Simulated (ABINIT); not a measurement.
## A GW run on LiF (Griceite) in ABINIT, with inputs changed

What do changed inputs do to GW on LiF (Griceite)?

Main program and level: ABINIT 10.8.3; PBE and many-body steps on it, plane waves.

This is a report of a sequence of runs, with most program output left out.

### 1. Starting point

The structure is cubic, space group Fm-3m (No. 225). Conventional cell: a = 4.028 Å, b = 4.028 Å, c = 4.028 Å, α = 90.00°, β = 90.00°, γ = 90.00°. Nearest to Li lie 6 F at 2.01 Å. Nearest to F lie 6 Li at 2.01 Å. Farther neighbours and most contacts between anions are not listed.

The cell and positions come from the Crystallography Open Database and are kept as given unless a step says otherwise.

### 2. Screening, 6×6×6 mesh, 66 bands, screening to 217.7 eV

This step: ABINIT 10.8.3; RPA screening on PBE, plane waves, norm-conserving pseudopotentials.

The RPA dielectric matrix is built and inverted for each q.

File run.abi:

```
acell 3*1.0 Angstrom
rprim 
  -0.000000000000 2.014000000000 2.014000000000
  2.014000000000 -0.000000000000 2.014000000000
  2.014000000000 2.014000000000 -0.000000000000
ntypat 2
znucl 3 9
natom 2
typat 1 2
xred 
  0.000000000000 0.000000000000 0.000000000000
  0.500000000000 0.500000000000 0.500000000000
pp_dirpath "pseudos"
pseudos "Li.upf, F.upf"
ecut 36
ngkpt 6 6 6
nshiftk 1
shiftk 0 0 0
kptopt 1
chksymbreak 0
istwfk *1
occopt 1
irdwfk 1
optdriver 3
nband 66
ecuteps 8
inclvkb 2
awtr 1
symchi 1
indata_prefix "in"
outdata_prefix "out"
tmpdata_prefix "tmp"
```

The run is started by

```bash
$ OMP_NUM_THREADS=1 mpirun -n 8 abinit run.abi > log
```

The job ended after 9.3 s (8 MPI ranks of AMD EPYC 9R45, shared host; peak memory 1.1 GiB).

This step gave:

* ε∞ with local fields, on this mesh, along the program's q direction: 1.967
* the same without local fields: 2.076
* plasma frequency: 29.05 eV
* plane waves in the screening matrix: 113

Local fields lower ε∞ by 5 %.

### 3. Base

The self-energy is evaluated for the states that the input lists, and the levels follow from it, in one-shot runs by the linearised quasiparticle equation.

This step: G0W0 on PBE, plane waves, norm-conserving pseudopotentials.

Changes to run.abi since step 2:

```diff
@@ -23,8 +23,15 @@
 irdwfk 1
-optdriver 3
+optdriver 4
 nband 66
+gwcalctyp 0
+ecutsigx 36
+symsigma 1
+nkptgw 1
+kptgw 
+  0.0000000000 0.0000000000 0.0000000000
+bdgw 
+  3 9
 ecuteps 8
-inclvkb 2
-awtr 1
-symchi 1
+irdscr 1
+ppmodel 1
 indata_prefix "in"
```

Run time: 2.1 s. Hardware: 8 MPI ranks; peak memory 0.14 GiB.

Numbers from this step:

| Property | Result |
| --- | --- |
| G0W0 gap on the points computed | 13.30 eV |
| starting gap on the mesh | 9.115 eV |
| k of the valence top | 0, 0, 0 |
| k of the conduction bottom | 0, 0, 0 |
| Z at the valence top | 0.829 |
| Z at the conduction bottom | 0.892 |
| least direct G0W0 gap on the computed points | 13.30 eV |

The gap on the mesh goes from 9.11 eV to 13.30 eV, a correction of +4.18 eV.

### 4. Exchange cutoff

Changes to run.abi since step 3:

```diff
@@ -26,3 +26,3 @@
 gwcalctyp 0
-ecutsigx 36
+ecutsigx 5.4
 symsigma 1
```

It took 1.7 s on 8 MPI ranks; peak memory 0.1 GiB.

Numbers from this step:

```yaml
g0w0_gap_on_the_points_computed: 11.89 eV
starting_gap_on_the_mesh: 9.115 eV
k_of_the_valence_top: 0, 0, 0
k_of_the_conduction_bottom: 0, 0, 0
z_at_the_valence_top: 0.835
z_at_the_conduction_bottom: 0.894
least_direct_g0w0_gap_on_the_computed_points: 11.89 eV
```

### 5. No symmetry in the self-energy

Changes to run.abi since step 4:

```diff
@@ -26,4 +26,4 @@
 gwcalctyp 0
-ecutsigx 5.4
-symsigma 1
+ecutsigx 36
+symsigma 0
 nkptgw 1
```

The job ended after 8.4 s (8 MPI ranks; peak memory 0.97 GiB).

Numbers from this step:

```
G0W0 gap on the points computed              : 13.30 eV
starting gap on the mesh                     : 9.115 eV
k of the valence top                         : 0, 0, 0
k of the conduction bottom                   : 0, 0, 0
least direct G0W0 gap on the computed points : 13.30 eV
```

Against G0W0 in ABINIT (6×6×6 mesh, 66 bands, screening to 217.7 eV, Godby-Needs plasmon pole), the gap moves by +0.000 eV.

### 6. Smaller part of the screening matrix

Changes to run.abi since step 5:

```diff
@@ -27,3 +27,3 @@
 ecutsigx 36
-symsigma 0
+symsigma 1
 nkptgw 1
@@ -33,3 +33,3 @@
   3 9
-ecuteps 8
+ecuteps 4
 irdscr 1
```

It took 1.7 s on 8 MPI ranks; peak memory 0.12 GiB.

Numbers from this step:

```
G0W0 gap on the points computed              : 13.32 eV
starting gap on the mesh                     : 9.115 eV
k of the valence top                         : 0, 0, 0
k of the conduction bottom                   : 0, 0, 0
Z at the valence top                         : 0.838
Z at the conduction bottom                   : 0.894
least direct G0W0 gap on the computed points : 13.32 eV
```

### 7. Fewer bands in the self-energy

Changes to run.abi since step 6:

```diff
@@ -24,3 +24,3 @@
 optdriver 4
-nband 66
+nband 15
 gwcalctyp 0
@@ -33,3 +33,3 @@
   3 9
-ecuteps 4
+ecuteps 8
 irdscr 1
```

The run is started by

```bash
$ OMP_NUM_THREADS=1 mpirun -n 7 abinit run.abi > log
```

It took 1.8 s on 7 MPI ranks; peak memory 0.13 GiB; 11 s of CPU time.

Numbers from this step:

```
G0W0 gap on the points computed              : 12.97 eV
starting gap on the mesh                     : 9.115 eV
k of the valence top                         : 0, 0, 0
k of the conduction bottom                   : 0, 0, 0
Z at the valence top                         : 0.834
Z at the conduction bottom                   : 0.895
least direct G0W0 gap on the computed points : 12.97 eV
```

### 8. More bands than the file holds

Changes to run.abi since step 7:

```diff
@@ -24,3 +24,3 @@
 optdriver 4
-nband 15
+nband 198
 gwcalctyp 0
```

The run is started by

```bash
$ OMP_NUM_THREADS=1 mpirun -n 8 abinit run.abi > log
```

It took 1.3 s on 8 MPI ranks; peak memory 0.06 GiB.

The run stopped with an error after 1.3 s.

The program's words: Number of bands stored WFK file is less than required. WFK mband: 74, self-energy nband: 198

The fault put into this input: more bands than the file holds.

### 9. Exchange cutoff of one hartree

Changes to run.abi since step 8:

```diff
@@ -24,5 +24,5 @@
 optdriver 4
-nband 198
+nband 66
 gwcalctyp 0
-ecutsigx 36
+ecutsigx 1
 symsigma 1
```

The job ended after 1.6 s (8 MPI ranks; peak memory 0.09 GiB).

The run ended normally, though the input holds a fault or crude settings.

The fault put into this input: exchange cutoff of one hartree. It printed a gap of 4.33 eV, an artefact of the input.

### 10. Side by side

Times are wall times on the hardware named with each run, good to a factor of about two. A run's time includes the screening step that it read.

| run | mesh | bands | screening cutoff (eV) | DFT gap (eV) | gap on the mesh (eV) | direct (eV) | ε∞ used | time |
| --- | --- | --- | --- | --- | --- | --- | --- | --- |
| base | 6×6×6 | 66 | 217.7 | 9.115 | 13.298 | 13.298 | 1.97 | 11 s |
| exchange cutoff | 6×6×6 | 66 | 217.7 | 9.115 | 11.889 | 11.889 | 1.97 | 11 s |
| no symmetry in the self-energy | 6×6×6 | 66 | 217.7 | 9.115 | 13.298 | 13.298 | 1.97 | 18 s |
| smaller part of the screening matrix | 6×6×6 | 66 | 108.8 | 9.115 | 13.315 | 13.315 | 1.97 | 11 s |
| fewer bands in the self-energy | 6×6×6 | 15 | 217.7 | 9.115 | 12.970 | 12.970 | 1.97 | 11 s |

### 11. Results

- base: 13.298 eV
- exchange cutoff: 11.889 eV
- no symmetry in the self-energy: 13.298 eV
- smaller part of the screening matrix: 13.315 eV
- fewer bands in the self-energy: 12.970 eV
- known limits: not at the basis limit

**Reading.** Exchange cutoff: −1.409 eV against base (keys changed: ecutsigx). No symmetry in the self-energy: no change against base (keys changed: symsigma). Smaller part of the screening matrix: +0.017 eV against base (keys changed: ecuteps). Fewer bands in the self-energy: −0.328 eV against base (keys changed: nband). Bands and cutoff are finite, so the gap is not at the basis limit. The miss can reach some tenths of an eV and take either sign; the mesh is an error of its own. In the G0W0 runs levels were corrected at 1 k point alone, so a gap called «on the mesh» is the least over those, and an edge elsewhere would be missed.

[Paths, hosts, dates, memory and timing lines, banners, echoed tables and standing remarks are left out of the program output.]

[Logs are printed without paths, hosts, clocks, repeated set-up lines and the standing remarks that a program may print on its own settings, such as how far it seeks lower states.]

[Runs of the session that timed out or met a known fault of the program may be left out.]

[Hosts, paths, dates, database ids (printed as entryN), source tags and the programs' standing remarks are cut or masked in the printed files.]

[G0W0 gaps are taken among the corrected bands and points alone; a level outside them can change the order at an edge.]

[Where the unnamed code stands beside ABINIT at settings called matched, ABINIT's density can come from a denser mesh and the files from another edition; pairs whose starting gaps differed by over 0.03 eV were left out, so agreement reads better than it is.]
